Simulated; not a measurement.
# Where Zr_i (6-fold void) puts its levels in the gap of ZrO2 (P2_1/c), part 2 of 2

Wanted: the transition levels of a self-interstitial in ZrO2 (P2_1/c), from a cell of 96 host atoms with 1 Zr put in.

Place-levels on r2SCAN runs: charge-transition levels and formation energies with image-charge correction and potential alignment at the atomic sites; PAW set soft_1.

So far: Set-up; The runs of each charge state; place-levels, r2SCAN.

### 3. place-levels, r2SCAN (continued)

Levels between the charges placed, in eV above the valence top:

|  | gap (eV) | (+4/+3) | (+3/+2) | (+2/+1) | (+1/0) |
| --- | --- | --- | --- | --- | --- |
| r2SCAN | 4.16 | 2.31 | 2.95 | 3.28 | 3.74 |

Corrections by state:

| charge | moment (μB) | image terms and alignment (eV) | band filling (eV) | ε used | over the lowest of its charge, as the program ranks them, band filling apart (eV) |
| --- | --- | --- | --- | --- | --- |
| +4 | 0.0 | 2.509 | - | principal values (17.55, 22.75, 24.92) | 0.000 |
| +3 | 1.0 | 1.661 | - | principal values (17.55, 22.75, 24.92) | 0.000 |
| +2 | 0.0 | 0.956 | - | principal values (17.55, 22.75, 24.92) | 0.000 |
| +1 | 1.0 | 0.405 | - | principal values (17.55, 22.75, 24.92) | 0.000 |
| 0 | 0.0 | 0.000 | - | - | 0.000 |
| +2 | 2.0 | 0.959 | - | principal values (17.55, 22.75, 24.92) | 0.115 |
| 0 | 2.0 | 0.000 | - | - | 0.312 |

The charged structures listed were also run neutral, and place-levels reads from each pair, by the potential or the spins, how wide the charge is by which they differ; that can be the carrier of either run.

| charge | rms radius (Å) | spread where it is widest against the cell (Å) | wide from (Å) | reading |
| --- | --- | --- | --- | --- |
| +4 | 4.5 | 2.68 | 1.82 | wide |
| +3 | 2.4 | 1.67 | 1.82 | narrow |
| +2 | 4.2 | 2.75 | 1.76 | wide |
| +1 | 2.7 | 1.90 | 1.76 | wide |

The neutral runs of these pairs need not share the spin of the lowest neutral state, and very wide values only mean spread over the cell.

From the program's caveats on the states, each cut to its opening words:

- charge +4: it parts from the run at its places by a charge that spreads by about 2.7 Å along one vector (1.8 Å or more is wide), by its potential at epsilon [[5.41, 0, [...]
- charge +4: its alignment with the host at atomic sites is doubtful: the mean over the far sites moves by +0.0606 eV from their farther parts to their nearer, more than [...]
- charge +4: its displacements don't fall off away from the defect: farther atoms stand 0.043 Å off the host's places
- charge +3 (1 μB): it parts from the run that its charge is read beside by 3 carriers, of which the mean alone is read, by the spins about the atoms: that is narrow, but one of [...]
- charge +3 (1 μB): its alignment with the host at atomic sites is doubtful: the mean over the far sites moves by +0.0538 eV from their farther parts to their nearer, more than [...]
- charge +3 (1 μB): its displacements don't fall off away from the defect: farther atoms stand 0.035 Å off the host's places
- charge +3 (1 μB), +1 (1 μB), +2 (2 μB), 0 (2 μB): flagged: stability check not made
- charge +2: it parts from the run at its places by a charge that spreads by about 2.8 Å along one vector (1.8 Å or more is wide), by its potential at epsilon [[5.41, 0, [...]
- charge +2: its displacements don't fall off away from the defect: farther atoms stand 0.029 Å off the host's places
- charge +1 (1 μB): it parts from the run at its places by a charge that spreads by about 1.9 Å along one vector (1.8 Å or more is wide), by the spins about the atoms, where the [...]
- charge +2 (2 μB): it parts from the run that its charge is read beside by 2 carriers, of which the mean alone is read, by the spins about the atoms: that is narrow, but one of [...]
- charge 0 (2 μB): its displacements don't fall off away from the defect: farther atoms stand 0.027 Å off the host's places

Chemical potentials of the elements' reference phases, run alike. Formation energies (elemental references), with the Fermi level at the valence top and at the conduction bottom (gap 4.16 eV):

| charge | at valence top (eV) | at conduction bottom (eV) | correction included (eV) |
| --- | --- | --- | --- |
| +4 | -8.34 | 8.30 | 2.51 |
| +3 | -6.02 | 6.45 | 1.66 |
| +2 | -3.07 | 5.24 | 0.96 |
| +1 | 0.21 | 4.37 | 0.41 |
| 0 | 3.95 | 3.95 | 0.00 |

(Fermi level (eV), lowest formation energy (eV)): (0.00, -8.34), (0.38, -6.83), (0.76, -5.32), (1.13, -3.81), (1.51, -2.29), (1.89, -0.78), (2.27, 0.74), (2.65, 1.92), (3.03, 2.98), (3.40, 3.61), (3.78, 3.95), (4.16, 3.95)

### 4. Effect of the sampling

The relaxations' own energies give the levels at their sampling, for comparison.

File levels.relax_mesh.yaml:

```yaml
host:
  run: host.relax.run
states: [q0.relax.run, qp1_M1.relax.run, qp2.relax.run, qp3_M1.relax.run, qp4.relax.run, q0_M2.relax.run, qp2_M2.relax.run]
chemical_potentials:
  Zr:
    energy: -4195.051571
    dataset: "<sha256 of the dataset>"
```

Run with:

```console
> dft place-levels levels.relax_mesh.yaml -- --threads 6 --pin off --max-ram 37683MiB
```

What it wrote:

```text
(+4/+3) 2.314 eV above the valence edge, 1.845 eV under the conduction edge
(+3/+2) 2.950 eV above the valence edge, 1.208 eV under the conduction edge
(+2/+1) 3.286 eV above the valence edge, 0.873 eV under the conduction edge
(+1/0) 3.738 eV above the valence edge, 0.420 eV under the conduction edge
formation energy of charge +4: -8.341 eV with the Fermi level at the valence edge
formation energy of charge +3: -6.027 eV with the Fermi level at the valence edge
formation energy of charge +2: -3.077 eV with the Fermi level at the valence edge
formation energy of charge +1: +0.209 eV with the Fermi level at the valence edge
formation energy of charge 0: +3.947 eV with the Fermi level at the valence edge
  edges by r2scan, gap 4.159 eV; the host is sampled to repeats of 14.68 Å
[... the lines on each state left out ...]
```

It took 0.25 s on 6 threads of AMD EPYC 7R13 (Zen 3), shared host.

Levels between neighbouring charges, in eV above the valence top:

|  | gap (eV) | (+4/+3) | (+3/+2) | (+2/+1) | (+1/0) |
| --- | --- | --- | --- | --- | --- |
| one point at (¼, ¼, ¼) | 4.16 | 2.31 | 2.95 | 3.29 | 3.74 |
| a 2×2×2 shifted mesh | 4.16 | 2.31 | 2.95 | 3.28 | 3.74 |

Going from one point at (¼, ¼, ¼) to a 2×2×2 shifted mesh moves the levels that carry no band-filling term by up to 0.00 eV and formation energies against the elements by up to 0.00 eV.

### 5. Summary of results

```yaml
gap_of_the_host: 4.16 eV (r2SCAN)
level_plus_4_plus_3: 2.31 eV above the valence top
level_plus_3_plus_2: 2.95 eV above the valence top
level_plus_2_plus_1: 3.28 eV above the valence top
level_plus_1_over_0: 3.74 eV above the valence top
lowest_of_the_charges_placed_just_above_the_valence_top_0p02_ev: +4
lowest_of_the_charges_placed_just_below_the_conduction_bottom_0p02_ev: 0
lowest_formation_energy_at_mid_gap_of_the_charges_run_elemental_references: -0.02 eV
```

**Reading.** Of the charges placed (0, +1, +2, +3 and +4), the lowest changes at 2.31 eV (+4/+3), 2.95 eV (+3/+2), 3.28 eV (+2/+1) and 3.74 eV (+1/0) above the valence top, in a gap of 4.16 eV. Charges above +4 and below 0 were not placed, so these runs say nothing of levels that involve them. States placed: +4 at 0 μB; +3 at 1 μB; +2 at 0 μB and 2 μB; +1 at 1 μB; 0 at 0 μB and 2 μB. Other spin states or structures, where not listed, weren't placed. Corrections reach 2.5 eV, so the cell is small for these charges and their levels are rough. Going from one point at (¼, ¼, ¼) to a 2×2×2 shifted mesh moves the levels that carry no band-filling term by up to 0.00 eV and formation energies against the elements by up to 0.00 eV. The program doubts the alignment of potentials for at least one state, a sign that the cell is small. Keep in mind: r2SCAN makes the gap too small and tends to spread out bound carriers; where a gas molecule sets a chemical potential or the host's formation energy, its binding is uncorrected.

[Logs are printed without paths, hosts, clocks, repeated set-up lines and the standing remarks that a program may print on its own settings, such as how far it seeks lower states.]

[Hosts, paths, dates, database ids (printed as entryN), source tags and the programs' standing remarks are cut or masked in the printed files.]

[Where a table of states has a column of steps, it counts the stored structures, which are thinned; the runs took as many ionic steps or more.]

[A defect's name tells the site on which it was built; relaxed atoms can leave that site.]

[For some hosts the program warned that the k-mesh of the response run may be too coarse for force constants and the static dielectric constant; such warnings are not shown here.]
